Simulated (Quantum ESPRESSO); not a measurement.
```json
{"subject": "AgBr: optical spectrum from first principles", "lattice_ang": [[0.0, 2.8702, 2.8702], [2.8702, 0.0, 2.8702], [2.8702, 2.8702, 0.0]], "atoms": [["Ag", 0.0, 0.0, 0.0], ["Br", 0.5, 0.5, 0.5]], "method": "DFT, PBE, plane waves with norm-conserving potentials (PseudoDojo), scalar-relativistic, independent-particle optical response without local fields and without the non-local commutator (and 2 further levels or steps)", "program": "Quantum ESPRESSO 7.5", "settings_of_one_run": "response mesh 10×10×10, line width 0.2 eV, cutoff 90 Ry", "cost": "4 runs, 6.9 min in all on 4 MPI ranks of Arm Neoverse V2, shared host (the runs of this entry)", "notes": "The database entry behind the starting cell differs from later determinations by our own check (about 0.6 % short of the room-temperature cell). Excitons and phonon-assisted transitions are missing, and so are local fields; PBE gaps are as a rule too small, which pulls the onset down and ε∞ up. epsilon.x leaves out the commutator of the non-local potential, so its intensities are off, as a rule too high.", "results": {"electronic_dielectric_constant_eps_infinity_mean_over_x_y_and_z_by_symmetry_where_fewer_were_run_independent_particles": "6.36", "main_peak_of_im_epsilon_first_axis": "4.41 eV"}}
```

[Machine, clock, banner and «Message from routine» lines are left out of the logs.]

[Logs are printed without paths, hosts, clocks, repeated set-up lines and the standing remarks that a program may print on its own settings, such as how far it seeks lower states.]

[Hosts, paths, dates, database ids (printed as entryN), source tags and the programs' standing remarks are cut or masked in the printed files.]
